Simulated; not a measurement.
# From PBE to G0W0: TlSb4F13 (I4/m), part 2 of 4

How far does one-shot GW move the PBE gap of TlSb4F13 (I4/m)?

PBE, then G0W0 on it, plane waves, PAW. Known limits of the many-body steps: finite bands, screening cutoff and k mesh; no spin-orbit coupling in G0W0; d shells not analysed; screening cutoff under 40 eV in some runs.

So far: Set-up; Relaxing the structure.

## Step 3: The PBE band structure

Level of this step: DFT, PBE, plane waves, PAW; PAW set soft_1.

Levels along a band path and on the mesh show where this functional puts the band edges.

input.yaml reads:

```yaml
crystal:
  lattice:
    - [-4.8185, 4.8185, 3.292]
    - [4.8185, -4.8185, 3.292]
    - [4.8185, 4.8185, -3.292]
  atoms:
    - { symbol: Tl, position: [0.5, 0.5, 0.0] }
    - { symbol: Sb, position: [0.0066871975, 0.277466579, 0.2841537765] }
    - { symbol: Sb, position: [0.277466579, 0.9933128025, 0.2707793815] }
    - { symbol: Sb, position: [0.9933128025, 0.722533421, 0.7158462235] }
    - { symbol: Sb, position: [0.722533421, 0.0066871975, 0.7292206185] }
    - { symbol: F, position: [0.0, 0.0, 0.0] }
    - { symbol: F, position: [0.5610386725, 0.8772598836, 0.4382985561] }
    - { symbol: F, position: [0.8772598836, 0.4389613275, 0.3162212112] }
    - { symbol: F, position: [0.4389613275, 0.1227401164, 0.5617014439] }
    - { symbol: F, position: [0.1227401164, 0.5610386725, 0.6837787888] }
    - { symbol: F, position: [0.430173073, 0.3339653296, 0.3219280492] }
    - { symbol: F, position: [0.3339653296, 0.0120372804, 0.9037922566] }
    - { symbol: F, position: [0.0120372804, 0.1082450237, 0.6780719508] }
    - { symbol: F, position: [0.1082450237, 0.430173073, 0.0962077434] }
    - { symbol: F, position: [0.569826927, 0.6660346704, 0.6780719508] }
    - { symbol: F, position: [0.6660346704, 0.9879627196, 0.0962077434] }
    - { symbol: F, position: [0.9879627196, 0.8917549763, 0.3219280492] }
    - { symbol: F, position: [0.8917549763, 0.569826927, 0.9037922566] }
kpoints:
  mp_grid: { grid: [4, 4, 4] }
  band_path:
    path:
      - [[0.0, 0.0, 0.0], [-0.5, 0.5, 0.0], [-0.5, 0.5, 0.5], [0.0, 0.0, 0.0], [-0.36669062, -0.36669062, 0.36669062]]
      - [[-0.63330938, 0.36669062, 0.63330938], [-0.5, 0.5, 0.5]]
      - [[-0.5, 0.5, 0.0], [-0.75, 0.25, 0.25], [-0.5, 0.0, 0.5], [0.0, 0.0, 0.0]]
    npoints: 10
hamiltonian:
  xc: pbe
  pseudopotentials: { kind: paw, paw: { folder: soft_1 } }
scf:
  occupations: { method: fermi_dirac, width: 0.02 }
  n_extra_bands: 10
output:
  eigenvalues: true
  forces: true
  stress: true
  write_density: true
  write_potential: true
  elf: true
  volumetric_format: npy
```

On the command line:

```console
$ dft run input.yaml --threads 2 --pin off --max-ram 92160MiB --backend cuda --events-out ev --progress --plain --runs-dir out --devices 1 --max-vram 13GiB
```

Numbers of over 12 decimals in the logs are rounded to 6 here.

Log:

```text
[...]
GPUs: using 1 of 1 available (devices: 1).
[...]
GPU FFT provider: cuFFT
GPU libraries: cuBLAS 13.8.2, cuFFT 12.4.0, cuSOLVER 12.3.4
Crystal: 18 atoms, lattice volume = 305.734 Å³
Basis set: ecut = 420 eV, 6007 PW (Γ), exchange–correlation on 108×108×108 points (8 copies of the dense FFT grid, shifted against one another)
Bands: 92, of which v1, the nominal top of the filled ones, is band 82 counted from 1 (81 counted from 0)
Symmetry: 8 space group operations
[...]
k-points: 14 of 64
[...]
GPU buffer pool allocated for 157464 grid points (all kernels)
[...]
SCF iter   1: F=—  HF=-47907.232873 eV  |F-HF|=—  |Δ(HF+E_count)|=         —  Δρ=1.04e-1  dr2=3.07e1  ethr=3.10e-3  ⟨swp⟩=5.4  Hψ=5259  notcnv=0
[...]
SCF iter  12: F=-47896.984934 eV  HF=-47896.984934 eV  |F-HF|=2.01e-8  |Δ(HF+E_count)|=   2.28e-7  Δρ=4.92e-6  dr2=6.26e-8  ethr=6.10e-11  ⟨swp⟩=17.9  Hψ=13097  notcnv=0
SCF 1 converged in 12 iterations: F = -47896.984934 eV  dr2 = 6.26e-8
[...]
NSCF: frozen V_eff on 83 k-points
SCF converged after 12 iterations
Free energy (F): -47896.984934 eV
[...]
Internal energy: -47896.984934 eV  (E = F + TS)
E sigma→0 (E₀):  -47896.984934 eV
Fermi energy:    5.547203 eV
[...]
--- Forces (eV/Å), atoms counted from 1 ---
  atom   1  Tl     0.00000000    -0.00000000     0.00000000
  atom   2  Sb    -0.00158868     0.00112097     0.00000000
  atom   3  Sb    -0.00112097    -0.00158868     0.00000000
  atom   4  Sb     0.00158868    -0.00112097    -0.00000000
  atom   5  Sb     0.00112097     0.00158868     0.00000000
  atom   6  F      0.00000000    -0.00000000    -0.00000000
  atom   7  F     -0.00330821    -0.00109912     0.00000000
  atom   8  F      0.00109912    -0.00330821     0.00000000
  atom   9  F      0.00330821     0.00109912    -0.00000000
  atom  10  F     -0.00109912     0.00330821    -0.00000000
  atom  11  F      0.00086300     0.00018951     0.00024836
  atom  12  F     -0.00018951     0.00086300     0.00024836
  atom  13  F     -0.00086300    -0.00018951     0.00024836
  atom  14  F      0.00018951    -0.00086300     0.00024836
  atom  15  F     -0.00086300    -0.00018951    -0.00024836
  atom  16  F      0.00018951    -0.00086300    -0.00024836
  atom  17  F      0.00086300     0.00018951    -0.00024836
  atom  18  F     -0.00018951     0.00086300    -0.00024836
  max |Σ_I F_I| component: 2.17e-18 eV/Å
--- Stress (GPa, compression-positive) ---
        2.074186      -0.000000      -0.000000
        0.000000       2.074186       0.000000
       -0.000000       0.000000       0.988368
  P = ⅓ Tr σ = 1.7122 GPa (17.122 kbar)
--- Band table (eV; the first three rows and the last of 14) ---
  k-point 0: bands = [... 78 lower, 2.7811, 2.9858, 3.0058, 3.0058, 8.1602, 8.6289, 8.7400, 8.7400, ... 6 higher]
  k-point 1: bands = [... 78 lower, 2.8109, 2.8560, 2.9755, 3.0635, 8.1984, 8.3396, 8.6608, 8.8463, ... 6 higher]
  k-point 2: bands = [... 78 lower, 2.7550, 2.8547, 2.8650, 3.0747, 8.2104, 8.4883, 8.5094, 8.6093, ... 6 higher]
  k-point 13: bands = [... 78 lower, 2.8915, 2.9195, 2.9195, 3.0005, 7.9599, 8.1125, 8.1722, 8.8261, ... 6 higher]
```

Run time: 15 s. Hardware: 1 × NVIDIA H100 80GB HBM3 (shared by 6 runs) with 2 threads of AMD EPYC 7R13 (Zen 3), shared host; peak memory 1.2 GiB.

In the SCF lines HF is the Harris–Foulkes energy and dr2 the Hartree energy of the density residual, in eV; the loop may stop once dr2 is under the threshold and the program's other checks hold. Hψ counts applications of the Hamiltonian.

Numbers from this step:

| Item | Value |
| --- | --- |
| pressure | 1.712 GPa |
| filled bands | 82 |
| gap | 4.809 eV |
| valence top at | P |
| conduction bottom at | k = (-0.293, -0.293, 0.293) |
| least direct gap | 4.886 eV |

Over mesh and path the gap is 4.809 eV, from k = (-0.750, 0.250, 0.250) to k = (-0.293, -0.293, 0.293). The least direct gap found is 4.886 eV, at k = (0.250, 0.250, -0.250). On the 4×4×4 mesh alone the same run gives 4.812 eV, so that mesh misses an edge of PBE: 4.812 − 4.809 = +0.003 eV.

Electronic bands along the path, in eV, zero at the top of the highest nominally filled band:

| point | band 79 | band 80 | band 81 | band 82 | band 83 | band 84 | band 85 | band 86 |
| --- | --- | --- | --- | --- | --- | --- | --- | --- |
| Γ | -0.35 | -0.15 | -0.13 | -0.13 | 5.03 | 5.49 | 5.61 | 5.61 |
| halfway | -0.32 | -0.28 | -0.16 | -0.07 | 5.06 | 5.20 | 5.53 | 5.71 |
| X | -0.38 | -0.28 | -0.27 | -0.06 | 5.08 | 5.35 | 5.37 | 5.47 |
| halfway | -0.32 | -0.26 | -0.25 | -0.08 | 4.92 | 5.14 | 5.18 | 5.71 |
| M | -0.24 | -0.22 | -0.22 | -0.13 | 4.82 | 4.98 | 5.04 | 5.69 |
| halfway | -0.32 | -0.25 | -0.17 | -0.09 | 5.02 | 5.02 | 5.54 | 5.75 |
| Γ | -0.35 | -0.15 | -0.13 | -0.13 | 5.03 | 5.49 | 5.61 | 5.61 |
| halfway | -0.26 | -0.14 | -0.14 | -0.08 | 4.84 | 5.30 | 5.30 | 5.44 |
| Z | -0.19 | -0.19 | -0.15 | -0.15 | 4.81 | 5.06 | 5.10 | 5.40 |
| jump to Z0 | -0.19 | -0.19 | -0.15 | -0.15 | 4.81 | 5.06 | 5.10 | 5.40 |
| halfway | -0.22 | -0.21 | -0.21 | -0.14 | 4.82 | 5.00 | 5.05 | 5.57 |
| M | -0.24 | -0.22 | -0.22 | -0.13 | 4.82 | 4.98 | 5.04 | 5.69 |
| jump to X | -0.38 | -0.28 | -0.27 | -0.06 | 5.08 | 5.35 | 5.37 | 5.47 |
| halfway | -0.35 | -0.29 | -0.19 | -0.04 | 4.96 | 5.24 | 5.32 | 5.33 |
| P | -0.31 | -0.31 | -0.14 | 0.00 | 4.90 | 5.16 | 5.16 | 5.27 |
| halfway | -0.31 | -0.24 | -0.13 | -0.01 | 4.93 | 5.00 | 5.19 | 5.39 |
| N | -0.30 | -0.18 | -0.12 | -0.03 | 4.89 | 4.97 | 5.24 | 5.48 |
| halfway | -0.31 | -0.19 | -0.13 | -0.07 | 4.91 | 5.19 | 5.41 | 5.61 |
| Γ | -0.35 | -0.15 | -0.13 | -0.13 | 5.03 | 5.49 | 5.61 | 5.61 |

ELF in the ab plane of the conventional cell at fractional z = 0.000, with atoms of Tl and Sb and F within 0.2 Å of it. It is the smooth field of the valence electrons, not physical close to the nuclei.

Ten even steps from '0' (0.00) to '9' (0.80), each cell a mean:
```
896234201342025543211321489
873136534652279985222210268
320025788851499787311100013
210002589720389997200000233
321000123100168985100003664
122100000000013442000037741
112100000000000000000169730
122221000000011000000169742
336886200012344320000026764
368899500134555541000001232
289799500245423453000023210
169998300354111354100378861
025663000245211454102799994
111110000135434543003898795
345410000024555431002799873
347861000001232100000356532
125893000000000000000001221
115872000011100000000000221
246730000257741000000000122
455300000489985102564100112
221000001598897117998520001
541001222488896137766741035
985112222358872145322552379
797223111233310133111342498
```
Columns run along a (9.6 Å), rows up along b (9.6 Å), edges of the conventional cell, whose origin can differ from the input's. Atoms in or near the plane, at fractional coordinates: Tl at (0.50, 0.50), Sb at (0.28, 0.99), Sb at (0.99, 0.72), Sb at (0.72, 0.01), Sb at (0.01, 0.28), F at (0.00, 0.00), F at (0.88, 0.44), F at (0.44, 0.12), F at (0.12, 0.56), F at (0.56, 0.88).

Valence density in the ab plane of the conventional cell at fractional z = 0.000, with atoms of Tl and Sb and F within 0.2 Å of it. It is the smooth field of the valence electrons, not physical close to the nuclei.

Ten steps, logarithmic in the rise over the least value, from '_' (0 e/Å³) to '@' (14 e/Å³), each cell a mean:
```
%%**--..::==%%@@@@**--......::----==##@@%%**::..::++%%
++--::....--++##**==::....--**##**====++++--......--==
::....__....::----::....::++%%@@%%==::::::....____..::
::....______........____..==##%%##==..__________....::
++--::..__________________::==++==::__________..::--++
%%**--..____________________......____________..--**%%
@@%%==..______________________________________::==##@@
%%**--::..____________________________________..--**%%
++====++==::____________........______________..::--==
::==##%%##==..______..::--====--..______________....::
::==%%@@%%++..______::==**##**++--..__________........
..--**##**--..____..::++##%%##**==..______..--====--..
....::--::..________::++######**--..______::**%%%%++::
........____________..--++****==::..______--##@@@@**--
--::....______________..::----::..________::++##**++--
**++--::__________________....______________::----==**
@@%%++::..____________________________________..::++%%
@@%%++::..____________________________________..::**@@
##**==::..__________..::::..__________________..::==##
----::..__________..==****==..__________________..::--
......____........--**@@@@**--..__....::::....____....
--::..__....::------**%%%%**--....::--====--........::
##++::....--**##**====++++--....::==##%%%%++::....==**
@@##--..::==%%@@@@**--::::......::++%%@@@@##--..::++%%
```
Columns run along a (9.6 Å), rows up along b (9.6 Å), edges of the conventional cell, whose origin can differ from the input's. Atoms in or near the plane, at fractional coordinates: Tl at (0.50, 0.50), Sb at (0.28, 0.99), Sb at (0.99, 0.72), Sb at (0.72, 0.01), Sb at (0.01, 0.28), F at (0.00, 0.00), F at (0.88, 0.44), F at (0.44, 0.12), F at (0.12, 0.56), F at (0.56, 0.88).

(Continued in part 3 of 4.)

[Paths, hosts, dates, memory and timing lines, banners, echoed tables and standing remarks are left out of the program output.]

[Logs are printed without paths, hosts, clocks, repeated set-up lines and the standing remarks that a program may print on its own settings, such as how far it seeks lower states.]

[Runs of the session that timed out or met a known fault of the program may be left out.]

[Cells called generated may have been cut or substituted from an entry of the Crystallography Open Database or the Materials Project.]

[Hosts, paths, dates, database ids (printed as entryN), source tags and the programs' standing remarks are cut or masked in the printed files.]

[Where an RPA ε∞ is given, it is that of the G0W0 mesh and is not shown converged in it. Names of k-points follow the symmetry that the program found, which can be lower than the space group named. Band edges on a path are those of the sampled points; other points can move an edge, and change direct to indirect where valleys lie close.]

[Hybrid gaps are those of their k-mesh and are not shown converged in it.]
